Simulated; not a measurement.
**Fermi-contact shifts in FeCu2GeS4 (Briartite)**

How far does Fe shift the 73Ge, 63Cu and 33S resonances of FeCu2GeS4 (Briartite) at 298 K?

Method: DFT, PBEsol+U, plane-wave PAW, default files (PAW set soft_2), collinear spin, scalar-relativistic.

## 1. The structure

Symmetry: I-42m, No. 121, tetragonal system. The conventional cell has a = 5.325 Å, b = 5.325 Å, c = 10.510 Å, α = 90.00°, β = 90.00°, γ = 90.00°. Nearest to Ge lie 4 S at 2.27 Å. Nearest to Cu lie 4 S at 2.27 Å. Nearest to Fe lie 4 S at 2.37 Å. S has 1 Ge at 2.27 Å and 2 Cu at 2.27 Å and 1 Fe at 2.37 Å nearest. S has 1 Ge at 2.27 Å and 2 Cu at 2.27 Å and 1 Fe at 2.37 Å nearest. Farther neighbours and most contacts between anions are not listed.

The cell is an entry of the Crystallography Open Database; it need not be the form that is stable at ambient conditions. The run's cell holds 16 atoms, a multiple of the primitive cell, so that one ion can be reversed against another. The atoms were relaxed beforehand at this level of theory at fixed cell, with all moments parallel.

## 2. The ferromagnetic state

With all Fe moments parallel, the spin density at each nucleus is that of the fully magnetised paramagnet. A Hubbard U holds the open shell closer to the ion than the plain functional does, which changes how much spin reaches the ligands.

The input, input.yaml:

```yaml
crystal:
  lattice:
    - [10.65, 0.0, 0.0]
    - [0.0, 5.325, 0.0]
    - [-2.6625, -2.6625, 5.255]
  atoms:
    - { symbol: Ge, position: [0.25, 0.5000000519, 0.0] }
    - { symbol: Ge, position: [0.75, 0.5000000519, 0.0] }
    - { symbol: Cu, position: [0.3750000126, 0.2499999623, 0.4999999657] }
    - { symbol: Cu, position: [0.8750000126, 0.2499999623, 0.4999999657] }
    - { symbol: Cu, position: [0.1249999874, 0.7499999966, 0.5000000343] }
    - { symbol: Cu, position: [0.6249999874, 0.7499999966, 0.5000000343] }
    - { symbol: Fe, position: [0.0, -3.4e-08, 0.0], spin: 4.0 }
    - { symbol: Fe, position: [0.5, -3.4e-08, 0.0], spin: 4.0 }
    - { symbol: S, position: [0.4353682823, 0.3866103091, 0.2573468514] }
    - { symbol: S, position: [0.9353682823, 0.3866103091, 0.2573468514] }
    - { symbol: S, position: [0.3066948532, 0.6133896658, 0.7426530752] }
    - { symbol: S, position: [0.8066948532, 0.6133896658, 0.7426530752] }
    - { symbol: S, position: [0.1933051468, 0.8707365906, 0.2573469248] }
    - { symbol: S, position: [0.6933051468, 0.8707365906, 0.2573469248] }
    - { symbol: S, position: [0.0646317177, 0.1292634577, 0.7426531486] }
    - { symbol: S, position: [0.5646317177, 0.1292634577, 0.7426531486] }
magnetization:
  spin_polarized: true
kpoints:
  mp_grid: { grid: [3, 5, 5] }
scf:
  lower_state_search: "off"
  occupations: { method: fermi_dirac, width: 0.02 }
hamiltonian:
  xc: pbesol
  hubbard: [{ species: Fe, l: d, u_eff: 4 }]
output:
  efg:
    contact_densities: true
    quadrupole_moments_barn: { Ge: -0.196, Cu: -0.22, S: -0.0694 }
  forces: false
  write_density: true
  write_potential: true
  elf: true
  volumetric_format: npy
```

The run is started by

```console
> dft run input.yaml --threads 4 --pin off --max-ram 8192MiB --backend cpu --events-out ev --progress --plain --runs-dir out
```

Numbers of over 12 decimals in the logs are rounded to 6 here.

The program printed:

```text
[a pick of lines, long numbers rounded; other set-up, energy and force rows are left out]
Functional definition: PBEsol
Crystal: 16 atoms, lattice volume = 298.018 Å³
Basis set: ecut = 420 eV, 5795 PW (Γ)
Symmetry: 4 space group operations
Magnetic group: BNS 121.327 (UNI 987), of the structure as read, at distance tolerance 6.7e-5 Å
k-points: 24 of 75 (time reversal used)
Functional: x = pbesol(κ = 0.804, μ = 0.123457), c = pbesol(β = 0.046)
SCF iter   1: F=—  HF=-50874.661320 eV  |F-HF|=—  |Δ(HF+E_count)|=         —  Δρ=3.12e-1 (↑2.02e-1 ↓3.12e-1)  dr2=7.09e2  dr2_m=3.35e1  M=0.339 μB ∫|m|=0.973 μB  β_m=0.30  ethr=3.10e-3  ⟨swp⟩=6.0  Hψ=20909  notcnv=0  defer=31
preconditioner: auto → Kerker (q_TF=auto, 2.518 Å⁻¹)  [metal: Δε(μ)=0.005 eV  Ē_g=11.458 eV  σ=0.020 eV  W_gap=0.07  n_scr=78 (ndim 8)  ℏωp=25.1 eV  f_vac=0.000  D(μ)=19.53/eV (n_scr^D=208)]
SCF iter   2: F=—  HF=-50881.125593 eV  |F-HF|=—  |Δ(HF+E_count)|=    6.46e0  Δρ=1.41e-1 (↑1.41e-1 ↓1.39e-1)  dr2=1.56e2  dr2_m=2.61e-1  M=8.386 μB ∫|m|=9.822 μB  β_m=0.30  ethr=3.10e-3  ⟨swp⟩=4.5  Hψ=17131  notcnv=0  defer=641
SCF iter   3: F=—  HF=-50844.182743 eV  |F-HF|=—  |Δ(HF+E_count)|=    3.69e1  Δρ=6.86e-2 (↑5.46e-2 ↓6.86e-2)  dr2=3.20e1  dr2_m=3.86e-1  M=8.187 μB ∫|m|=9.368 μB  β_m=0.30  ethr=3.10e-3  ⟨swp⟩=3.4  Hψ=13411  notcnv=0  defer=715
SCF iter   4: F=—  HF=-50841.183186 eV  |F-HF|=—  |Δ(HF+E_count)|=    3.00e0  Δρ=7.41e-2 (↑2.01e-2 ↓7.41e-2)  dr2=2.62e1  dr2_m=2.71e0  M=7.012 μB ∫|m|=7.104 μB  β_m=0.30  ethr=3.10e-3  ⟨swp⟩=3.1  Hψ=11679  notcnv=0  defer=724
SCF iter   5: F=—  HF=-50840.324920 eV  |F-HF|=—  |Δ(HF+E_count)|=   8.58e-1  Δρ=2.30e-2 (↑9.92e-3 ↓2.30e-2)  dr2=1.31e0  dr2_m=4.27e-1  M=8.000 μB ∫|m|=8.140 μB  β_m=0.30  ethr=3.10e-3  ⟨swp⟩=2.3  Hψ=8240  notcnv=0  defer=700
SCF iter   6: F=—  HF=-50840.991464 eV  |F-HF|=—  |Δ(HF+E_count)|=   6.67e-1  Δρ=1.62e-2 (↑1.50e-2 ↓1.62e-2)  dr2=2.02e0  dr2_m=1.58e-1  M=8.000 μB ∫|m|=8.213 μB  β_m=0.30  ethr=7.10e-4  ⟨swp⟩=3.0  Hψ=10605  notcnv=0  defer=732
SCF iter   7: F=—  HF=-50841.146342 eV  |F-HF|=—  |Δ(HF+E_count)|=   1.55e-1  Δρ=9.95e-3 (↑9.95e-3 ↓8.44e-3)  dr2=6.34e-1  dr2_m=1.10e-1  M=8.000 μB ∫|m|=8.150 μB  β_m=0.30  ethr=7.10e-4  ⟨swp⟩=2.2  Hψ=6387  notcnv=0  defer=732
SCF iter   8: F=—  HF=-50841.315699 eV  |F-HF|=—  |Δ(HF+E_count)|=   1.69e-1  Δρ=7.09e-3 (↑7.09e-3 ↓5.62e-3)  dr2=1.91e-1  dr2_m=7.33e-2  M=8.000 μB ∫|m|=8.117 μB  β_m=0.30  ethr=3.44e-4  ⟨swp⟩=2.1  Hψ=6716  notcnv=0  defer=729
SCF iter   9: F=—  HF=-50841.413067 eV  |F-HF|=—  |Δ(HF+E_count)|=   9.74e-2  Δρ=5.35e-3 (↑4.51e-3 ↓5.35e-3)  dr2=3.86e-2  dr2_m=4.90e-2  M=8.000 μB ∫|m|=8.095 μB  β_m=0.42  ethr=1.04e-4  ⟨swp⟩=2.7  Hψ=8074  notcnv=0  defer=722
SCF iter  10: F=—  HF=-50841.507851 eV  |F-HF|=—  |Δ(HF+E_count)|=   9.48e-2  Δρ=3.14e-3 (↑2.59e-3 ↓3.14e-3)  dr2=1.04e-2  dr2_m=2.13e-2  M=8.000 μB ∫|m|=8.087 μB  β_m=0.66  ethr=2.10e-5  ⟨swp⟩=2.0  Hψ=7950  notcnv=0  defer=722
SCF iter  11: F=—  HF=-50841.579516 eV  |F-HF|=—  |Δ(HF+E_count)|=   7.17e-2  Δρ=1.61e-3 (↑1.61e-3 ↓1.44e-3)  dr2=1.92e-2  dr2_m=1.52e-4  M=8.000 μB ∫|m|=8.079 μB  β_m=0.54  ethr=5.67e-6  ⟨swp⟩=2.7  Hψ=10171  notcnv=0  defer=722
SCF iter  12: F=—  HF=-50841.575013 eV  |F-HF|=—  |Δ(HF+E_count)|=   4.50e-3  Δρ=2.79e-4 (↑2.30e-4 ↓2.79e-4)  dr2=8.73e-4  dr2_m=4.25e-5  M=8.000 μB ∫|m|=8.076 μB  β_m=0.75  ethr=5.67e-6  ⟨swp⟩=2.4  Hψ=9779  notcnv=0  defer=725
SCF iter  13: F=—  HF=-50841.575370 eV  |F-HF|=—  |Δ(HF+E_count)|=   3.58e-4  Δρ=1.93e-4 (↑1.50e-4 ↓1.93e-4)  dr2=3.55e-4  dr2_m=2.62e-5  M=8.000 μB ∫|m|=8.075 μB  β_m=0.87  ethr=4.74e-7  ⟨swp⟩=2.1  Hψ=7170  notcnv=0  defer=725
SCF iter  14: F=—  HF=-50841.575443 eV  |F-HF|=—  |Δ(HF+E_count)|=   7.21e-5  Δρ=1.03e-4 (↑9.78e-5 ↓1.03e-4)  dr2=1.14e-4  dr2_m=1.65e-6  M=8.000 μB ∫|m|=8.075 μB  β_m=0.85  ethr=1.93e-7  ⟨swp⟩=2.1  Hψ=7197  notcnv=0  defer=725
SCF iter  15: F=—  HF=-50841.575440 eV  |F-HF|=—  |Δ(HF+E_count)|=   2.44e-6  Δρ=4.69e-5 (↑3.39e-5 ↓4.69e-5)  dr2=1.69e-5  dr2_m=5.65e-7  M=8.000 μB ∫|m|=8.075 μB  β_m=0.79  ethr=6.21e-8  ⟨swp⟩=2.0  Hψ=8143  notcnv=0  defer=725
SCF iter  16: F=—  HF=-50841.575676 eV  |F-HF|=—  |Δ(HF+E_count)|=   2.36e-4  Δρ=4.04e-5 (↑3.26e-5 ↓4.04e-5)  dr2=1.33e-5  dr2_m=7.76e-8  M=8.000 μB ∫|m|=8.075 μB  β_m=0.89  ethr=9.16e-9  ⟨swp⟩=2.0  Hψ=6485  notcnv=0  defer=725
SCF iter  17: F=—  HF=-50841.575676 eV  |F-HF|=—  |Δ(HF+E_count)|=   4.21e-7  Δρ=6.13e-6 (↑5.28e-6 ↓6.13e-6)  dr2=6.25e-7  dr2_m=2.16e-8  M=8.000 μB ∫|m|=8.075 μB  β_m=0.95  ethr=7.22e-9  ⟨swp⟩=2.0  Hψ=6347  notcnv=0  defer=725
SCF iter  18: F=—  HF=-50841.575676 eV  |F-HF|=—  |Δ(HF+E_count)|=   1.53e-7  Δρ=3.82e-6 (↑2.20e-6 ↓3.82e-6)  dr2=1.52e-7  dr2_m=9.87e-9  M=8.000 μB ∫|m|=8.075 μB  β_m=0.97  ethr=3.40e-10  ⟨swp⟩=2.2  Hψ=6258  notcnv=0  defer=725
SCF iter  19: F=-50841.575676 eV  HF=-50841.575676 eV  |F-HF|=3.23e-8  |Δ(HF+E_count)|=   7.69e-8  Δρ=3.85e-6 (↑2.38e-6 ↓3.85e-6)  dr2=6.23e-8  dr2_m=4.99e-9  M=8.000 μB ∫|m|=8.075 μB  ethr=5.43e-11  ⟨swp⟩=9.8  Hψ=19616  notcnv=0
SCF 1 converged in 19 iterations: F = -50841.575676 eV  dr2 = 6.23e-8
SCF converged after 19 iterations
Magnetization: 8.0000 μB (96.0000 up, 88.0000 down)
Absolute magnetization: 8.0757 μB (∫|ρ↑−ρ↓|, with the PAW one-centre terms)
Per-site moments (μB) at R_I (Å): [(0.00627141, 0.936279), (0.00627141, 0.936279), (0.051399, 0.938291), (0.051399, 0.938291), (0.051399, 0.938291), (0.051399, 0.938291), (3.353915, 0.976323), (3.353915, 0.976323), (0.033592, 0.936279), (0.033592, 0.936279), (0.033596, 0.936279), (0.033596, 0.936279), (0.033596, 0.936279), (0.033596, 0.936279), (0.033592, 0.936279), (0.033592, 0.936279)]
Free energy (F): -50841.575676 eV
Fermi energy:    8.822026 eV
--- PAW observables at the nuclei: V_zz in 10²¹ V/m², potentials from the cell's mean, atoms counted from 1 ---
  atom   1  Ge V_zz =    +0.231947   η = 0.0022   by run symmetry: allowed   C_q = -1.0993 MHz
            electrostatic potential = -4319.815164 V   contact ρ = 209845.269165 e/Å³   contact ρ_s (e/Å³): all electrons +0.037398, valence +0.037355
  atom   2  Ge V_zz =    +0.231947   η = 0.0022   by run symmetry: allowed   C_q = -1.0993 MHz
            electrostatic potential = -4319.815164 V   contact ρ = 209845.269165 e/Å³   contact ρ_s (e/Å³): all electrons +0.037398, valence +0.037355
  atom   3  Cu V_zz =    -1.044810   η = 0.0013   by run symmetry: allowed   C_q = +5.5579 MHz
            electrostatic potential = -3754.751965 V   contact ρ = 147245.922248 e/Å³   contact ρ_s (e/Å³): all electrons +0.407380, valence +0.551254
  atom   4  Cu V_zz =    -1.044810   η = 0.0013   by run symmetry: allowed   C_q = +5.5579 MHz
            electrostatic potential = -3754.751965 V   contact ρ = 147245.922248 e/Å³   contact ρ_s (e/Å³): all electrons +0.407380, valence +0.551254
  atom   5  Cu V_zz =    -1.044810   η = 0.0013   by run symmetry: allowed   C_q = +5.5579 MHz
            electrostatic potential = -3754.751965 V   contact ρ = 147245.922248 e/Å³   contact ρ_s (e/Å³): all electrons +0.407380, valence +0.551254
  atom   6  Cu V_zz =    -1.044810   η = 0.0013   by run symmetry: allowed   C_q = +5.5579 MHz
            electrostatic potential = -3754.751965 V   contact ρ = 147245.922248 e/Å³   contact ρ_s (e/Å³): all electrons +0.407380, valence +0.551254
  atom   7  Fe V_zz =   -15.565804   η = 0.0040   by run symmetry: allowed
            electrostatic potential = -3202.111077 V   contact ρ = 100340.285868 e/Å³   contact ρ_s (e/Å³): all electrons -2.261230, valence +5.967294
  atom   8  Fe V_zz =   -15.565804   η = 0.0040   by run symmetry: allowed
            electrostatic potential = -3202.111077 V   contact ρ = 100340.285868 e/Å³   contact ρ_s (e/Å³): all electrons -2.261230, valence +5.967294
  atom   9  S  V_zz =   +12.206681   η = 0.0547   by run symmetry: allowed   C_q = -20.4838 MHz
            electrostatic potential = -1633.288517 V   contact ρ = 19699.395827 e/Å³   contact ρ_s (e/Å³): all electrons +0.500135, valence +0.508885
  atom  10  S  V_zz =   +12.206681   η = 0.0547   by run symmetry: allowed   C_q = -20.4838 MHz
            electrostatic potential = -1633.288517 V   contact ρ = 19699.395827 e/Å³   contact ρ_s (e/Å³): all electrons +0.500135, valence +0.508885
  atom  11  S  V_zz =   +12.205968   η = 0.0548   by run symmetry: allowed   C_q = -20.4826 MHz
            electrostatic potential = -1633.288533 V   contact ρ = 19699.395689 e/Å³   contact ρ_s (e/Å³): all electrons +0.500073, valence +0.508825
  atom  12  S  V_zz =   +12.205968   η = 0.0548   by run symmetry: allowed   C_q = -20.4826 MHz
            electrostatic potential = -1633.288533 V   contact ρ = 19699.395689 e/Å³   contact ρ_s (e/Å³): all electrons +0.500073, valence +0.508825
  atom  13  S  V_zz =   +12.205968   η = 0.0548   by run symmetry: allowed   C_q = -20.4826 MHz
            electrostatic potential = -1633.288533 V   contact ρ = 19699.395689 e/Å³   contact ρ_s (e/Å³): all electrons +0.500073, valence +0.508825
  atom  14  S  V_zz =   +12.205968   η = 0.0548   by run symmetry: allowed   C_q = -20.4826 MHz
            electrostatic potential = -1633.288533 V   contact ρ = 19699.395689 e/Å³   contact ρ_s (e/Å³): all electrons +0.500073, valence +0.508825
  atom  15  S  V_zz =   +12.206681   η = 0.0547   by run symmetry: allowed   C_q = -20.4838 MHz
            electrostatic potential = -1633.288517 V   contact ρ = 19699.395827 e/Å³   contact ρ_s (e/Å³): all electrons +0.500135, valence +0.508885
  atom  16  S  V_zz =   +12.206681   η = 0.0547   by run symmetry: allowed   C_q = -20.4838 MHz
            electrostatic potential = -1633.288517 V   contact ρ = 19699.395827 e/Å³   contact ρ_s (e/Å³): all electrons +0.500135, valence +0.508885
--- Band table (eV; the first three rows and the last of 48) ---
  k-point 0 ↑: bands = ["-103.1752", "-103.1752", "-103.1751", "-103.1751", "-81.0752", "-81.0752", "-60.7411", "-60.7411", "-60.7410", "-60.7410", "-60.7409", "-60.7409", "-60.7408", "-60.7408", "-60.6780", "-60.6779", "-60.6779", "-60.6779", "-47.6959", "-47.6959", "-47.6924", "-47.6924", "-46.3475", "-46.3475", "-17.0459", "-17.0458", "-17.0458", "-17.0458", "-17.0387", "-17.0386", "-17.0052", "-17.0052", "-16.999 [...]
  k-point 1 ↑: bands = ["-103.1752", "-103.1752", "-103.1751", "-103.1751", "-81.0752", "-81.0752", "-60.7411", "-60.7411", "-60.7410", "-60.7410", "-60.7409", "-60.7409", "-60.7408", "-60.7408", "-60.6780", "-60.6779", "-60.6779", "-60.6779", "-47.6959", "-47.6959", "-47.6924", "-47.6924", "-46.3475", "-46.3475", "-17.0459", "-17.0458", "-17.0458", "-17.0458", "-17.0387", "-17.0386", "-17.0052", "-17.0052", "-16.999 [...]
  k-point 2 ↑: bands = ["-103.1752", "-103.1751", "-103.1751", "-103.1751", "-81.0752", "-81.0752", "-60.7411", "-60.7411", "-60.7410", "-60.7410", "-60.7409", "-60.7409", "-60.7408", "-60.7408", "-60.6780", "-60.6779", "-60.6779", "-60.6779", "-47.6959", "-47.6959", "-47.6924", "-47.6924", "-46.3475", "-46.3475", "-17.0459", "-17.0458", "-17.0458", "-17.0458", "-17.0387", "-17.0387", "-17.0052", "-17.0052", "-16.999 [...]
  k-point 23 ↓: bands = ["-103.1154", "-103.1154", "-103.1154", "-103.1154", "-77.1789", "-77.1789", "-60.6818", "-60.6818", "-60.6818", "-60.6817", "-60.6816", "-60.6816", "-60.6816", "-60.6815", "-60.6216", "-60.6216", "-60.6216", "-60.6216", "-43.6157", "-43.6157", "-43.6145", "-43.6145", "-43.0654", "-43.0654", "-17.0425", "-17.0425", "-17.0425", "-17.0424", "-17.0362", "-17.0362", "-17.0015", "-17.0015", "-16.99 [...]
Occupation matrices written to <dir>
```

Wall time 1.9 min (4 threads of Arm Neoverse V1, shared host); peak memory 2 GiB; 7.2 min of CPU time.

The cell holds 8.00 μB on 2 Fe, so S = 2.00. The contact field is B = (2μ₀/3) μB ρ_s, 7.769 T for 1 e/Å³, and A_iso = γB/(2πS) sums over all ions. The valence part leaves out the polarisation of the shells that the files keep in the core (H has none; for Li and Na most or all inner electrons count as valence):

```tsv
site	atom	atoms in cell	links to Fe	field (T)	valence part (T)	A_iso (MHz)
Ge	1	2	4 Fe through links of 109° (4)	0.291	0.290	-0.216
Cu	3	4	4 Fe through links of 107° (4)	3.17	4.28	17.9
S	9	8	bonded to 1 Fe at 2.37 Å	3.89	3.95	6.36
```

Spin density in the ab plane at fractional z = 0.000, with atoms of Ge and Fe within 0.2 Å of it.

Values in e/Å³, 8 rows by 16 columns, each cell a mean:
```
2.1 0.2 0.0 0.0 0.0 0.0 0.1 1.2 2.1 0.2 0.0 0.0 0.0 0.0 0.1 1.2
0.1 0.0 0.0 0.0 0.0 0.0 0.0 0.1 0.1 0.0 0.0 0.0 0.0 0.0 0.0 0.1
0.0 0.0 0.0 0.0 0.0 0.0 0.0 0.0 0.0 0.0 0.0 0.0 0.0 0.0 0.0 0.0
0.0 0.0 0.0 0.0 0.0 0.0 0.0 0.0 0.0 0.0 0.0 0.0 0.0 0.0 0.0 0.0
0.0 0.0 0.0 0.0 0.0 0.0 0.0 0.0 0.0 0.0 0.0 0.0 0.0 0.0 0.0 0.0
0.0 0.0 0.0 0.0 0.0 0.0 0.0 0.0 0.0 0.0 0.0 0.0 0.0 0.0 0.0 0.0
0.2 0.0 0.0 0.0 0.0 0.0 0.0 0.2 0.2 0.0 0.0 0.0 0.0 0.0 0.0 0.2
3.6 0.2 0.0 0.0 0.0 0.0 0.1 2.1 3.6 0.2 0.0 0.0 0.0 0.0 0.1 2.1
```
Columns run along a (10.7 Å), rows up along b (5.3 Å). Atoms in or near the plane, at fractional coordinates: Ge at (0.25, 0.50), Ge at (0.75, 0.50), Fe at (0.00, 0.00), Fe at (0.50, 0.00).

[end of part 1 of 2]

[Logs are printed without paths, hosts, clocks, repeated set-up lines and the standing remarks that a program may print on its own settings, such as how far it seeks lower states.]

[Hosts, paths, dates, database ids (printed as entryN), source tags and the programs' standing remarks are cut or masked in the printed files.]
